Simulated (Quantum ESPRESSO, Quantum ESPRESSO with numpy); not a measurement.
# Strain and the band edges of BaO2, part 2 of 2

Wanted: volume and shear deformation potentials of BaO2, with elastic constants from the same runs. The cell was relaxed beforehand at this level; its volume lies 18.0 % under that of the starting entry.

Quantum ESPRESSO 7.5; DFT LDA, scalar-relativistic, plane waves, GBRV ultrasoft pseudopotentials.

So far. Step 2 (Ground state): At this level the gap is 1.66 eV on the k-mesh of the self-consistent run, which can miss the band edges. Step 3 (Curvature at the band edges): The refined gap is 1.656 eV, within a few meV of the value on the ground-state mesh. Spin–orbit coupling is left out, and with these heavy atoms it can move the edges and change the masses.

## 17. Strained cell: along z, +1 % (continued)

From the highest filled level of the list; bands 1 to 11 are filled. Levels at the listed points:

| k1 | k2 | k3 | band 9 (eV) | band 10 (eV) | band 11 (eV) | band 12 (eV) | band 13 (eV) | band 14 (eV) |
| --- | --- | --- | --- | --- | --- | --- | --- | --- |
| 0 | 0 | 0 | -3.247 | -1.932 | -0.2127 | 1.613 | 4.671 | 4.721 |
| 0.5 | 0.5 | 0.5 | -4.809 | -0.8413 | 0 | 2.445 | 6.303 | 6.382 |

## 18. Ground state of the strained cell: along z, -1 %

The same strain reversed: the difference of the two runs gives the linear term.

The cell differs from the one that the last finished run ended in (c 3.495 → 3.426 Å).

The input, relax.in:

```
 &control
    calculation='relax',
    prefix='x',
    outdir='./tmp',
    pseudo_dir='./pseudo',
    tprnfor=.true.,
    tstress=.true.,
    forc_conv_thr=1.5d-04,
    etot_conv_thr=1.0d-06,
    nstep=40,
 /
 &system
    ibrav=0,
    nat=3,
    ntyp=2,
    ecutwfc=45.0,
    ecutrho=270.0,
    occupations='fixed',
    nbnd=13,
 /
 &electrons
    conv_thr=1.0d-10,
    mixing_beta=0.7,
    electron_maxstep=100,
 /
 &ions
 /
ATOMIC_SPECIES
 Ba    137.3270  Ba.upf
 O      15.9990  O.upf
CELL_PARAMETERS angstrom
     1.954274262   -3.408227219    0.000000000
     1.954274262    3.408227219    0.000000000
     0.000000000    0.000000000    3.425517096
ATOMIC_POSITIONS crystal
 Ba     0.000000000   0.000000000   0.000000000
 O      0.391342786   0.608657214   0.500000000
 O      0.608657214   0.391342786   0.500000000
K_POINTS automatic
 6 6 6 0 0 0
```

Started as:

```console
OMP_NUM_THREADS=1 mpirun -n 4 pw.x -nk 4 -in relax.in > relax.out
```

Run time: 7.4 s. Hardware: 4 MPI ranks of Arm Neoverse V2, shared host; peak memory 0.14 GiB; 29 s of CPU time.

## 19. Strained cell: along z, -1 %

The input, bands.in:

```
 &control
  verbosity = 'high'
    calculation='bands',
    prefix='x',
    outdir='./tmp',
    pseudo_dir='./pseudo',
 /
 &system
  nbnd = 17
    ibrav=0,
    nat=3,
    ntyp=2,
    ecutwfc=45.0,
    ecutrho=270.0,
    occupations='fixed',
 /
 &electrons
  diago_full_acc = .true.
  diago_thr_init = 1.0d-9
    conv_thr=1.0d-10,
    mixing_beta=0.7,
    electron_maxstep=100,
 /
 ATOMIC_SPECIES
 Ba    137.3270  Ba.upf
 O      15.9990  O.upf
CELL_PARAMETERS angstrom
     1.954274262   -3.408227219    0.000000000
     1.954274262    3.408227219    0.000000000
     0.000000000    0.000000000    3.425517096
ATOMIC_POSITIONS crystal
 Ba     0.000000000   0.000000000   0.000000000
 O      0.391330022   0.608669978   0.500000000
 O      0.608669978   0.391330022   0.500000000
K_POINTS crystal
 2
   0.000000000  0.000000000  0.000000000 1
   0.500000000  0.500000000  0.500000000 1
```

Started as:

```console
OMP_NUM_THREADS=1 mpirun -n 4 pw.x -nk 4 -in bands.in > bands.out
```

Elapsed: 1.3 s, on 4 MPI ranks; peak memory 0.14 GiB; 4.7 s of CPU time.

From the highest filled level of the list; bands 1 to 11 are filled. Levels at the listed points:

| k1 | k2 | k3 | band 9 (eV) | band 10 (eV) | band 11 (eV) | band 12 (eV) | band 13 (eV) | band 14 (eV) |
| --- | --- | --- | --- | --- | --- | --- | --- | --- |
| 0 | 0 | 0 | -3.113 | -1.971 | -0.1351 | 1.698 | 4.724 | 4.953 |
| 0.5 | 0.5 | 0.5 | -4.775 | -0.7816 | 0 | 2.486 | 6.457 | 6.752 |

## 20. Deformation potentials

Levels of different cells share no zero. Differences between bands need none; single edges are taken against the potential at the nuclei.

This step: DFT LDA, scalar-relativistic, plane waves, GBRV ultrasoft pseudopotentials (Quantum ESPRESSO with numpy post-processing).

This step gave:

- modulus for uniform scaling (Voigt): 86.8 GPa
- conduction volume potential: 1.918 eV, from the electrostatic potential at the nuclei
- valence volume potential: 1.694 eV, from the electrostatic potential at the nuclei
- longitudinal constants: 207.5, 78.8, 205.4 GPa, along x, y and z of the run's Cartesian frame, ions relaxed
- effective acoustic potentials: 2.04, 4.39 eV, electrons and holes, as the scattering model takes them: the volume part, with a shear part where a uniaxial potential or b and d were obtained; below cubic symmetry the r.m.s. over the strain directions that were run, each counted once
- bulk modulus: 50.2 GPa
- volume deformation potential of the gap: 0.224 eV, dE_gap/dlnV
- pressure coefficient of the gap: -81.3 meV/GPa

Central differences at +-0.01; hydro per unit volume strain; mean over a degenerate set; potential at the nuclei: smooth potential under a Gaussian of 0.2 Å, mean over atoms; neither reference gives absolute potentials. Deformation, by row:

```csv
strain,band,point,kx (Å⁻¹),ky (Å⁻¹),kz (Å⁻¹),"dE/d(strain), from the electrostatic potential at the nuclei (eV)",the same from the deepest semicore band (eV),lowest branch less the mean (eV),highest branch less the mean (eV)
hydro,conduction,Γ,0,0,0,1.918,-,-,-
hydro,valence,T,0,0.922,-0.908,1.694,-,-,-
xx,conduction,Γ,0,0,0,1.863,-,-,-
xx,valence,T,0,0.922,-0.908,3.757,-,-,-
yy,conduction,Γ,0,0,0,2.806,-,-,-
yy,valence,T,0,0.922,-0.908,-3.971,-,-,-
zz,conduction,Γ,0,0,0,1.065,-,-,-
zz,valence,T,0,0.922,-0.908,5.296,-,-,-
```

One per cent more volume, by uniform scaling, moves the gap of 1.66 eV by +2 meV.

## 21. Results

```yaml
modulus_for_uniform_scaling_voigt: 86.8 GPa
conduction_volume_potential: 1.918 eV, from the electrostatic potential at the nuclei
valence_volume_potential: 1.694 eV, from the electrostatic potential at the nuclei
longitudinal_constants: 207.5, 78.8, 205.4 GPa, along x, y and z of the run's Cartesian frame, ions relaxed
effective_acoustic_potentials: 2.04, 4.39 eV, electrons and holes, as the scattering model takes them: the volume part, with a shear part where a uniaxial potential or b and d were obtained; below cubic symmetry the r.m.s. over the strain directions that were run, each counted once
bulk_modulus: 50.2 GPa
volume_deformation_potential_of_the_gap: 0.224 eV, dE_gap/dlnV
pressure_coefficient_of_the_gap: -81.3 meV/GPa
```

In words: The gap changes by 0.22 eV per unit of uniform volume strain, and by -81 meV per GPa of hydrostatic pressure. The gap hardly moves with uniform scaling of the cell. Pressure strains the axes unevenly, the soft one most, so the pressure coefficient follows from the strain along each axis and is not the volume potential over the bulk modulus. Differences between bands need no reference. Shifts of a single edge depend on the reference, and the one used here is not absolute. Spin–orbit coupling is left out, which can shift and split bands of the heavier elements. Below cubic symmetry pressure strains the axes unequally, so the pressure coefficient is built from the potentials along the axes and differs from −a/B.

[Launcher and loader lines and one remark on files are left out of these logs.]

[Logs are printed without paths, hosts, clocks, repeated set-up lines and the standing remarks that a program may print on its own settings, such as how far it seeks lower states.]

[Hosts, paths, dates, database ids (printed as entryN), source tags and the programs' standing remarks are cut or masked in the printed files.]
